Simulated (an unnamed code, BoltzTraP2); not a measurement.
## Strain and the band edges of TlBiSe2

Wanted: volume and shear deformation potentials of TlBiSe2, with elastic constants from the same runs. The cell was relaxed beforehand at this level; its volume lies 7.8 % under that of the starting entry.

Main program and level: unnamed code; DFT LDA, scalar-relativistic, plane waves, PAW.

### Step 1. The starting structure

It takes space group R-3m (No. 166, trigonal). The conventional cell has a = 4.204 Å, b = 4.204 Å, c = 21.766 Å, α = 90.00°, β = 90.00°, γ = 120.00°. Nearest to Tl lie 6 Se at 3.14 Å. Nearest to Bi lie 6 Se at 2.93 Å. Se has 3 Bi at 2.93 Å and 3 Tl at 3.14 Å nearest. Farther neighbours and most contacts between anions are not listed.

### Step 2. Tight relaxation

The runs that follow take small differences, which need a base closer to rest than an ordinary relaxation gives.

The input, input.yaml:

```yaml
crystal:
  lattice:
    - [2.1019259144, 1.2135476519, 7.2553406502]
    - [-2.1019259144, 1.2135476519, 7.2553406502]
    - [0.0, -2.4270948256, 7.2553407302]
  atoms:
    - { symbol: Tl, position: [0.5, 0.5, 0.5] }
    - { symbol: Bi, position: [1.0, 0.0, 0.0] }
    - { symbol: Se, position: [0.7420733715, 0.7420733715, 0.7420733715] }
    - { symbol: Se, position: [0.2579266285, 0.2579266285, 0.2579266285] }
kpoints:
  mp_grid: { grid: [12, 12, 12] }
hamiltonian:
  xc: lda
scf:
  occupations: { method: gaussian, width: 0.01 }
output:
  forces: true
  stress: true
  eigenvalues: true
relax:
  adjacent_minimum: "off"
  f_tol: 0.001
  max_steps: 60
  cell: { stress_tol: 0.01 }
```

Started as:

```bash
$ dft run input.yaml --threads 2 --pin off --max-ram 5120MiB --backend cpu --events-out ev --progress --plain --runs-dir out
```

Numbers of over 12 decimals in the logs are rounded to 6 here.

What it wrote:

```text
[...]
cell:  # Å, volume = 111.0410 Å³
    - [2.101926, 1.213548, 7.255341]
    - [-2.101926, 1.213548, 7.255341]
    - [0.0, -2.427095, 7.255340730195]
  atoms:
    - { symbol: Tl, position: [0.5, 0.5, 0.5] }
    - { symbol: Bi, position: [1.0, 1.1102230246251565e-16, 5.551115123125783e-17] }
    - { symbol: Se, position: [0.742073, 0.742073, 0.742073] }
    - { symbol: Se, position: [0.257927, 0.257927, 0.257927] }
[key lines of the parts left out:]
SCF converged after 6 iterations
Free energy (F): -34000.585956 eV
Fermi energy:    9.191614 eV
P = ⅓ Tr σ = 0.0052 GPa (0.052 kbar)
```

Run time: 12 s. Hardware: 2 threads of AMD EPYC 9R45, shared host; peak memory 0.83 GiB.

Little changed from the start: no atom moved by 0.005 Å and no cell edge by 0.1 %.

Numbers from this step:

```
free energy                         : -34000.5860 eV
pressure                            : 0.005178 GPa
energy per atom                     : -8500.1465 eV
volume per atom                     : 27.76 Å³
VBM k                               : 0, -0.5, -0.5
CBM k                               : 0, -0.5, -0.5
gap on the ground-state mesh        : 0.2048 eV
direct gap on the ground-state mesh : 0.2048 eV
```

### Step 3. Curvature at the band edges

The curvature is taken from levels at small steps around each extremum, in 13 directions and at two step lengths.

input.yaml, the sections that differ from step 2:

```yaml
scf:
  occupations: { method: gaussian, width: 0.01 }
  n_extra_bands: 10
output:
  eigenvalues: true
  eigenstates:
    kpoints:
      - [0.0, -0.5, -0.5]
      - [0.002676255, -0.502676255, -0.5]
      - [0.001545137, -0.498454863, -0.503090273]
      - [0.009237787, -0.490762213, -0.490762213]
      - [0.002984975, -0.500799821, -0.502185153]
      - [0.000799821, -0.502984975, -0.497814847]
      - [0.0084245, -0.495360297, -0.493467898]
      - [-0.004639703, -0.5084245, -0.506532102]
      [... 204 more points cut here ...]
checkpoint:
  read: start.run
  write: ck
  compress: false
  write_wavefunctions: false
  write_every: 100000
# crystal, kpoints, hamiltonian: as in step 2
# relax: removed
```

What it wrote:

```text
[...]
Crystal: 4 atoms, lattice volume = 111.041 Å³
Basis set: ecut = 420 eV, 2137 PW (Γ), FFT grids on a1−a3, a2−a3, a3
Bands: 40, of which v1, the nominal top of the filled ones, is band 30 counted from 1 (29 counted from 0)
Symmetry: 12 space group operations
[...]
k-points: 189 of 1728
[...]
--- Band table (eV; the first three rows and the last of 189) ---
  k-point 0: bands = [... 26 lower, 6.9458, 7.6314, 7.6314, 9.0703, 9.3196, 10.5180, 10.5180, 14.2686, ... 6 higher]
  k-point 1: bands = [... 26 lower, 6.9433, 7.3344, 7.5913, 8.7916, 9.6026, 10.6888, 11.1948, 13.8021, ... 6 higher]
  k-point 2: bands = [... 26 lower, 6.8203, 7.4792, 7.8379, 8.1314, 10.4058, 11.0995, 11.5234, 13.2633, ... 6 higher]
  k-point 188: bands = [... 26 lower, 7.4577, 7.4775, 7.4775, 8.2939, 10.5372, 10.8939, 10.8939, 12.4152, ... 6 higher]
[key lines of the parts left out:]
SCF converged after 2 iterations
Free energy (F): -34000.585956 eV
Fermi energy:    9.191614 eV
```

Wall time 8.7 s (2 threads); peak memory 0.85 GiB; 17 s of CPU time.

This step gave:

```yaml
gap: 0.2048 eV
least_direct_gap_at_the_extrema: 0.2048 eV
```

Principal masses from central differences at 0.008 and 0.03 1/Å; none where several bands meet, where no mass tensor could be fitted or where the gap at the point is too small for a parabola. Band extrema:

```tsv
band	point	k1	k2	k3	valleys in the zone	degeneracy	E - E_VBM (eV)	direct gap there (eV)	m1 (m_e)	m2 (m_e)	m3 (m_e)	DOS mass of one valley (m_e)	conductivity mass (m_e)	non-parabolicity (1/eV)
conduction	F	0	-0.5	-0.5	3	1	0.2048	0.2048	0.0649	0.119	0.126	0.0989	0.0944	3
conduction	Γ	0	0	0	1	1	0.2304	0.2493	-	-	-	-	-	-
valence	F	0	-0.5	-0.5	3	1	0	0.2048	0.0705	0.0914	0.131	0.0946	0.0916	3.1
valence	Γ	0	0	0	1	1	-0.0189	0.2493	-	-	-	-	-	-
```

The refined gap is 0.205 eV, within a few meV of the value on the ground-state mesh. Spin–orbit coupling is left out, and with these heavy atoms it can move the edges and change the masses.

### Step 4. Strained cell: uniform, +0.5 %

Uniform scaling of the cell gives the volume potentials and the stiffness against it.

The cell differs from the one that the last finished run ended in (a 7.651 → 7.689 Å, b 7.651 → 7.689 Å, c 7.651 → 7.689 Å).

The input, input.yaml:

```yaml
crystal:
  lattice:
    - [2.112435544, 1.2196153902, 7.2916173535]
    - [-2.112435544, 1.2196153902, 7.2916173535]
    - [0.0, -2.4392302997, 7.2916174338]
  atoms:
    - { symbol: Tl, position: [0.5, 0.5, 0.5] }
    - { symbol: Bi, position: [1.0, 0.0, 0.0] }
    - { symbol: Se, position: [0.7420733715, 0.7420733715, 0.7420733715] }
    - { symbol: Se, position: [0.2579266285, 0.2579266285, 0.2579266285] }
kpoints:
  mp_grid: { grid: [9, 9, 9] }
hamiltonian:
  xc: lda
scf:
  occupations: { method: gaussian, width: 0.01 }
  n_extra_bands: 7
output:
  forces: true
  stress: true
  eigenvalues: true
  eigenstates:
    kpoints:
      - [0.0, 0.5, 0.5]
      - [0.5, 0.0, 0.5]
      - [0.5, 0.5, 0.0]
      - [0.0, 0.0, 0.0]
      - [0.0, 0.5, 0.5]
      - [0.5, 0.0, 0.5]
      - [0.5, 0.5, 0.0]
  write_potential: true
  volumetric_format: npy
relax:
  adjacent_minimum: "off"
  f_tol: 0.002
  max_steps: 30
```

What it wrote:

```text
[...]
--- Relaxed structure (4 steps of the walk, 4 accepted, 0 SCFs on fresh bases) ---
  F+E_penalty+E_count = -34000.58377936 eV   max|allowed force component| = 6.332e-5 eV/Å
  atoms:
    - { symbol: Tl, position: [0.500000, 0.500000, 0.5] }
    - { symbol: Bi, position: [1.0, 1.1102230246251565e-16, 0.0] }
    - { symbol: Se, position: [0.741607, 0.741607, 0.741607] }
    - { symbol: Se, position: [0.258393, 0.258393, 0.258393] }
[key lines of the parts left out:]
SCF converged after 4 iterations
Free energy (F): -34000.583779 eV
Fermi energy:    8.937735 eV
P = ⅓ Tr σ = -0.7161 GPa (-7.161 kbar)
```

Run time: 11 s. Hardware: 2 threads; peak memory 0.64 GiB; 22 s of CPU time.

Relaxation path:

```tsv
step	energy less that of the first step (eV)	largest force component (eV/Å)
1	0.0000	0.0619
2	-0.0003	0.0437
3	-0.0006	0.0003
4	-0.0006	0.0001
```

The run keeps the 12 symmetry operations that it works with, so distortions that break them were not tested.

The atoms that moved most (Å):

```tsv
atom	dx	dy	dz	length
Se4	0.000	0.000	0.010	0.010
Se3	0.000	0.000	-0.010	0.010
```

The relaxed structure:

```
Tl Bi Se
1.0
     2.11244    1.21962    7.29162
    -2.11244    1.21962    7.29162
     0.00000   -2.43923    7.29162
Tl Bi Se
1 1 2
Direct
  0.50000 0.50000 0.50000
  0.00000 0.00000 0.00000
  0.74161 0.74161 0.74161
  0.25839 0.25839 0.25839
```

From the run's Fermi level; bands 1 to 30 are filled. Levels at the listed points:

```tsv
k1	k2	k3	band 28 (eV)	band 29 (eV)	band 30 (eV)	band 31 (eV)	band 32 (eV)	band 33 (eV)
0	0.5	0.5	-1.589	-1.53	-0.1231	0.1519	1.403	1.776
0.5	0	0.5	-1.589	-1.53	-0.1231	0.1519	1.403	1.776
0.5	0.5	0	-1.589	-1.53	-0.1231	0.1519	1.403	1.776
0	0	0	-1.512	-1.512	-0.0978	0.0978	1.364	1.364
0	0.5	0.5	-1.589	-1.53	-0.1231	0.1519	1.403	1.776
0.5	0	0.5	-1.589	-1.53	-0.1231	0.1519	1.403	1.776
0.5	0.5	0	-1.589	-1.53	-0.1231	0.1519	1.403	1.776
```

The pressure is -0.72 GPa.

First to last step the energy falls by 0.001 eV; the largest move, 0.010 Å, is that of Se4 and 1 other atom alike.

### Step 5. Strained cell: uniform, -0.5 %

The same strain reversed: the difference of the two runs gives the linear term.

The cell differs from the one that the last finished run ended in (a 7.689 → 7.612 Å, b 7.689 → 7.612 Å, c 7.689 → 7.612 Å).

input.yaml: that of step 4 with these lines changed.

```diff
@@ -2,5 +2,5 @@
   lattice:
-    - [2.112435544, 1.2196153902, 7.2916173535]
-    - [-2.112435544, 1.2196153902, 7.2916173535]
-    - [0.0, -2.4392302997, 7.2916174338]
+    - [2.0914162848, 1.2074799137, 7.219063947]
+    - [-2.0914162848, 1.2074799137, 7.219063947]
+    - [0.0, -2.4149593515, 7.2190640265]
   atoms:
```

What it wrote:

```text
[...]
Crystal: 4 atoms, lattice volume = 109.384 Å³
Basis set: ecut = 420 eV, 2125 PW (Γ), FFT grids on a1−a2, a2, −a2+a3
Bands: 37, of which v1, the nominal top of the filled ones, is band 30 counted from 1 (29 counted from 0)
Symmetry: 12 space group operations
[...]
k-points: 85 of 729
[...]
--- Relaxed structure (4 steps of the walk, 4 accepted, 0 SCFs on fresh bases) ---
  F+E_penalty+E_count = -34000.58414040 eV   max|allowed force component| = 4.455e-5 eV/Å
  atoms:
    - { symbol: Tl, position: [0.500000, 0.500000, 0.5] }
    - { symbol: Bi, position: [1.0, -5.551115123125783e-17, 0.0] }
    - { symbol: Se, position: [0.742586, 0.742586, 0.742586] }
    - { symbol: Se, position: [0.257414, 0.257414, 0.257414] }
[key lines of the parts left out:]
SCF converged after 4 iterations
Free energy (F): -34000.584140 eV
Fermi energy:    9.459020 eV
P = ⅓ Tr σ = 0.7231 GPa (7.231 kbar)
```

Elapsed: 10 s, on 2 threads; peak memory 0.63 GiB.

The steps of the relaxation:

```tsv
step	energy less that of the first step (eV)	largest force component (eV/Å)
1	0.0000	0.0719
2	-0.0003	0.0569
3	-0.0008	0.0003
4	-0.0008	0.0000
```

Forces are held to the 12 operations that the run works with; a distortion that breaks them can't arise in this run.

The atoms that moved most (Å):

```tsv
atom	dx	dy	dz	length
Se4	0.000	0.000	-0.011	0.011
Se3	0.000	0.000	0.011	0.011
```

The relaxed structure:

```xyz
4
Lattice="2.0914 1.2075 7.2191 -2.0914 1.2075 7.2191 0.0000 -2.4150 7.2191" Properties=species:S:1:pos:R:3 pbc="T T T"
Tl    0.0000    0.0000   10.8286
Bi    2.0914    1.2075    7.2191
Se    0.0000    0.0000   16.0823
Se    0.0000    0.0000    5.5749
```

From the run's Fermi level; bands 1 to 30 are filled. Levels at the listed points:

```tsv
k1	k2	k3	band 28 (eV)	band 29 (eV)	band 30 (eV)	band 31 (eV)	band 32 (eV)	band 33 (eV)
0	0.5	0.5	-1.723	-1.652	-0.0881	0.0418	1.294	1.651
0.5	0	0.5	-1.723	-1.652	-0.0881	0.0418	1.294	1.651
0.5	0.5	0	-1.723	-1.652	-0.0881	0.0418	1.294	1.651
0	0	0	-1.618	-1.618	-0.1517	0.1517	1.279	1.279
0	0.5	0.5	-1.723	-1.652	-0.0881	0.0418	1.294	1.651
0.5	0	0.5	-1.723	-1.652	-0.0881	0.0418	1.294	1.651
0.5	0.5	0	-1.723	-1.652	-0.0881	0.0418	1.294	1.651
```

The pressure is 0.72 GPa.

### Step 6. Strained cell: along x, +0.5 %

A stretch along x gives the potentials and stresses for that axis.

The cell differs from the one that the last finished run ended in (a 7.612 → 7.653 Å, b 7.612 → 7.653 Å, c 7.612 → 7.651 Å).

input.yaml: that of step 5 with these lines changed.

```diff
@@ -2,5 +2,5 @@
   lattice:
-    - [2.0914162848, 1.2074799137, 7.219063947]
-    - [-2.0914162848, 1.2074799137, 7.219063947]
-    - [0.0, -2.4149593515, 7.2190640265]
+    - [2.112435544, 1.2135476519, 7.2553406502]
+    - [-2.112435544, 1.2135476519, 7.2553406502]
+    - [0.0, -2.4270948256, 7.2553407302]
   atoms:
```

What it wrote:

```text
[...]
Crystal: 4 atoms, lattice volume = 111.596 Å³
Basis set: ecut = 420 eV, 2173 PW (Γ), FFT grids on a1−a2, a2, −a2+a3
Bands: 37, of which v1, the nominal top of the filled ones, is band 30 counted from 1 (29 counted from 0)
Symmetry: 4 space group operations
[...]
k-points: 205 of 729
[...]
--- Relaxed structure (3 steps of the walk, 3 accepted, 0 SCFs on fresh bases) ---
  F+E_penalty+E_count = -34000.58689663 eV   max|allowed force component| = 3.598e-5 eV/Å
  atoms:
    - { symbol: Tl, position: [0.500000, 0.500000, 0.500000] }
    - { symbol: Bi, position: [1.0, 5.551115123125783e-17, -5.551115123125783e-17] }
    - { symbol: Se, position: [0.741618, 0.741618, 0.742653] }
    - { symbol: Se, position: [0.258382, 0.258382, 0.257347] }
[key lines of the parts left out:]
SCF converged after 5 iterations
Free energy (F): -34000.586897 eV
Fermi energy:    9.100253 eV
P = ⅓ Tr σ = -0.2687 GPa (-2.687 kbar)
```

Wall time 21 s (2 threads); peak memory 0.9 GiB.

No atom moved by 0.005 Å in the relaxation.

From the run's Fermi level; bands 1 to 30 are filled. Levels at the listed points:

```tsv
k1	k2	k3	band 28 (eV)	band 29 (eV)	band 30 (eV)	band 31 (eV)	band 32 (eV)	band 33 (eV)
0	0.5	0.5	-1.617	-1.556	-0.0896	0.1359	1.387	1.753
0.5	0	0.5	-1.617	-1.556	-0.0896	0.1359	1.387	1.753
0.5	0.5	0	-1.622	-1.58	-0.1126	0.1126	1.375	1.717
0	0	0	-1.554	-1.536	-0.1188	0.1188	1.326	1.344
0	0.5	0.5	-1.617	-1.556	-0.0896	0.1359	1.387	1.753
0.5	0	0.5	-1.617	-1.556	-0.0896	0.1359	1.387	1.753
0.5	0.5	0	-1.622	-1.58	-0.1126	0.1126	1.375	1.717
```

### Step 7. Strained cell: along x, -0.5 %

The same strain reversed: the difference of the two runs gives the linear term.

The cell differs from the one that the last finished run ended in (γ 32.0 → 31.7°; other edges change by under 0.2 %).

input.yaml: that of step 6 with these lines changed.

```diff
@@ -2,4 +2,4 @@
   lattice:
-    - [2.112435544, 1.2135476519, 7.2553406502]
-    - [-2.112435544, 1.2135476519, 7.2553406502]
+    - [2.0914162848, 1.2135476519, 7.2553406502]
+    - [-2.0914162848, 1.2135476519, 7.2553406502]
     - [0.0, -2.4270948256, 7.2553407302]
```

What it wrote:

```text
[...]
Crystal: 4 atoms, lattice volume = 110.486 Å³
Basis set: ecut = 420 eV, 2129 PW (Γ), FFT grids on a1−a2, a2, −a2+a3
Bands: 37, of which v1, the nominal top of the filled ones, is band 30 counted from 1 (29 counted from 0)
Symmetry: 4 space group operations
[...]
k-points: 205 of 729
[...]
--- Relaxed structure (3 steps of the walk, 3 accepted, 0 SCFs on fresh bases) ---
  F+E_penalty+E_count = -34000.58699659 eV   max|allowed force component| = 7.604e-5 eV/Å
  atoms:
    - { symbol: Tl, position: [0.5, 0.5, 0.500000] }
    - { symbol: Bi, position: [1.0, 5.551115123125783e-17, 0.0] }
    - { symbol: Se, position: [0.742576, 0.742576, 0.741551] }
    - { symbol: Se, position: [0.257424, 0.257424, 0.258449] }
[key lines of the parts left out:]
SCF converged after 5 iterations
Free energy (F): -34000.586997 eV
Fermi energy:    9.291489 eV
P = ⅓ Tr σ = 0.2279 GPa (2.279 kbar)
```

Wall time 21 s (2 threads); peak memory 0.89 GiB.

Hardly anything moved in the relaxation; the energy changed by under 0.2 meV an atom.

From the run's Fermi level; bands 1 to 30 are filled. Levels at the listed points:

```tsv
k1	k2	k3	band 28 (eV)	band 29 (eV)	band 30 (eV)	band 31 (eV)	band 32 (eV)	band 33 (eV)
0	0.5	0.5	-1.694	-1.626	-0.1229	0.059	1.312	1.676
0.5	0	0.5	-1.694	-1.626	-0.1229	0.059	1.312	1.676
0.5	0.5	0	-1.689	-1.602	-0.0986	0.0818	1.325	1.713
0	0	0	-1.593	-1.574	-0.1303	0.1303	1.3	1.319
0	0.5	0.5	-1.694	-1.626	-0.1229	0.059	1.312	1.676
0.5	0	0.5	-1.694	-1.626	-0.1229	0.059	1.312	1.676
0.5	0.5	0	-1.689	-1.602	-0.0986	0.0818	1.325	1.713
```

### Step 8. Strained cell: along z, +0.5 %

A stretch along z gives the potentials and stresses for that axis.

The cell differs from the one that the last finished run ended in (a 7.648 → 7.685 Å, b 7.648 → 7.685 Å, c 7.651 → 7.685 Å).

input.yaml: that of step 7 with these lines changed.

```diff
@@ -2,5 +2,5 @@
   lattice:
-    - [2.0914162848, 1.2135476519, 7.2553406502]
-    - [-2.0914162848, 1.2135476519, 7.2553406502]
-    - [0.0, -2.4270948256, 7.2553407302]
+    - [2.1019259144, 1.2135476519, 7.2916173535]
+    - [-2.1019259144, 1.2135476519, 7.2916173535]
+    - [0.0, -2.4270948256, 7.2916174338]
   atoms:
```

What it wrote:

```text
[...]
Crystal: 4 atoms, lattice volume = 111.596 Å³
Basis set: ecut = 420 eV, 2173 PW (Γ), FFT grids on a1−a2, a2, −a2+a3
Bands: 37, of which v1, the nominal top of the filled ones, is band 30 counted from 1 (29 counted from 0)
Symmetry: 12 space group operations
[...]
k-points: 85 of 729
[...]
--- Relaxed structure (4 steps of the walk, 4 accepted, 0 SCFs on fresh bases) ---
  F+E_penalty+E_count = -34000.58704040 eV   max|allowed force component| = 2.735e-5 eV/Å
  atoms:
    - { symbol: Tl, position: [0.500000, 0.500000, 0.500000] }
    - { symbol: Bi, position: [1.0, 5.551115123125783e-17, 5.551115123125783e-17] }
    - { symbol: Se, position: [0.741880, 0.741880, 0.741880] }
    - { symbol: Se, position: [0.258120, 0.258120, 0.258120] }
[key lines of the parts left out:]
SCF converged after 3 iterations
Free energy (F): -34000.587040 eV
Fermi energy:    9.126212 eV
P = ⅓ Tr σ = -0.2431 GPa (-2.431 kbar)
```

Run time: 11 s. Hardware: 2 threads; peak memory 0.64 GiB; 22 s of CPU time.

(Part 1 of 2 ends here.)

[Launcher and loader lines and one remark on files are left out of these logs.]

[Logs are printed without paths, hosts, clocks, repeated set-up lines and the standing remarks that a program may print on its own settings, such as how far it seeks lower states.]

[Hosts, paths, dates, database ids (printed as entryN), source tags and the programs' standing remarks are cut or masked in the printed files.]
